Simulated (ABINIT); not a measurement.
## InP: heat capacity C_V against temperature, fitted and tested on a withheld row

The database entry behind the starting cell differs from later determinations by our own check (0.1 to 0.3 % short, probably kX units), so it need not match the best structure at ambient conditions.

System: InP, 1 In and 1 P in the cell, space group F-43m. Cell as run: a = 4.050, b = 4.050, c = 4.050 Å, angles 60.0, 60.0, 60.0°, 2 atoms. From the study “InP (F-43m): zero-point renormalisation of the gap”.

Method: DFT LDA, scalar-relativistic, plane waves, HGH norm-conserving pseudopotentials (ABINIT 10.8.3). Settings shared by all rows: cutoff 24 Ha, 8×8×8 k-mesh, nonlocal form spherical harmonics, fixed occupations, 4×4×4 q-mesh, DOS mesh 14×14×14. Electron-phonon coupling alone, on the mass shell and without the expansion of the lattice, changes the 1.24 eV Kohn-Sham gap of InP (F-43m) by -37 meV at 0 K and by -99 meV at 300 K, in the last sum; the other sums gave -32, -34 and -35 meV at 0 K. These are harmonic frequencies at zero temperature: anharmonic shifts and linewidths and thermal expansion are left out. The HGH files keep few electrons and have no core correction, which is cheap but rough for In.

Harmonic thermodynamic functions per atom, summed over the density of states scaled to three modes an atom; melting is ignored.

Results; the value marked ? is withheld:

```csv
temperature (K),heat capacity C_V (J/mol-atom/K)
0,0.00
50,6.90
100,13.01
200,19.95
300,22.43
400,23.46
500,23.98
600,24.26
700,24.44
800,24.56
900,24.64
1000,?
```

Q: What heat capacity C_V should the row at temperature = 1000 K hold? Fit a suitable law to the other rows.

**Law.** At high temperature the harmonic heat capacity approaches 3R as C_V = 3R (1 − Θ²/20T² + b/T⁴), a parabola in 1/T², with Θ the second-moment Debye temperature. Only rows above 0.85 × 3R are used. In symbols, C_V = c0 + c1 w + c2 w², w = 10⁴/T², with heat capacity C_V in J/mol-atom/K.

**Fit.** Least squares on 7 rows gives c0 = 24.9466, c1 = -25.2032 and c2 = 22.9765.

```csv
temperature (K),w,computed,fit,computed − fit
300,0.11111,22.43,22.430,0.000
400,0.0625,23.46,23.461,-0.001
500,0.04,23.98,23.975,0.005
600,0.027778,24.26,24.264,-0.004
700,0.020408,24.44,24.442,-0.002
800,0.015625,24.56,24.558,0.002
900,0.012346,24.64,24.639,0.001
```

The intercept, 24.95, stands against 3R = 24.94 J/(mol K). From the linear term, Θ = √(−20 × 10⁴ c1 / c0) = 450 K.

**Prediction.** At temperature = 1000 K, w = 0.01, so the law predicts 24.697 J/mol-atom/K. The computed value is 24.69 J/mol-atom/K, within one unit of its last digit of the prediction. The row lies beyond the fitted rows, so this is an extrapolation. The miss is of the size of the rounding of the printed values.

Measured cost of this study's runs, whether or not they are used above (ABINIT, LDA, InP, 2 atoms, k-mesh 8×8×8, cutoff 24 Ha), on shared hosts:

| run | q-mesh | hardware | wall time |
| --- | --- | --- | --- |
| single point | – | 16 MPI ranks of Arm Neoverse V2 | 1.4 s |
| phonons by linear response | 4×4×4 | 16 MPI ranks of Arm Neoverse V2 | 3.2 min |
| phonon density of states | 4×4×4 | 1 thread of Arm Neoverse V2 | 2.1 s |

Each time is that of one step. Some steps read the files of earlier runs, which need not all be listed here.

[Host names and launcher messages were left out of these logs when they were recorded.]

[Logs are printed without paths, hosts, clocks, repeated set-up lines and the standing remarks that a program may print on its own settings, such as how far it seeks lower states.]

[Hosts, paths, dates, database ids (printed as entryN), source tags and the programs' standing remarks are cut or masked in the printed files.]
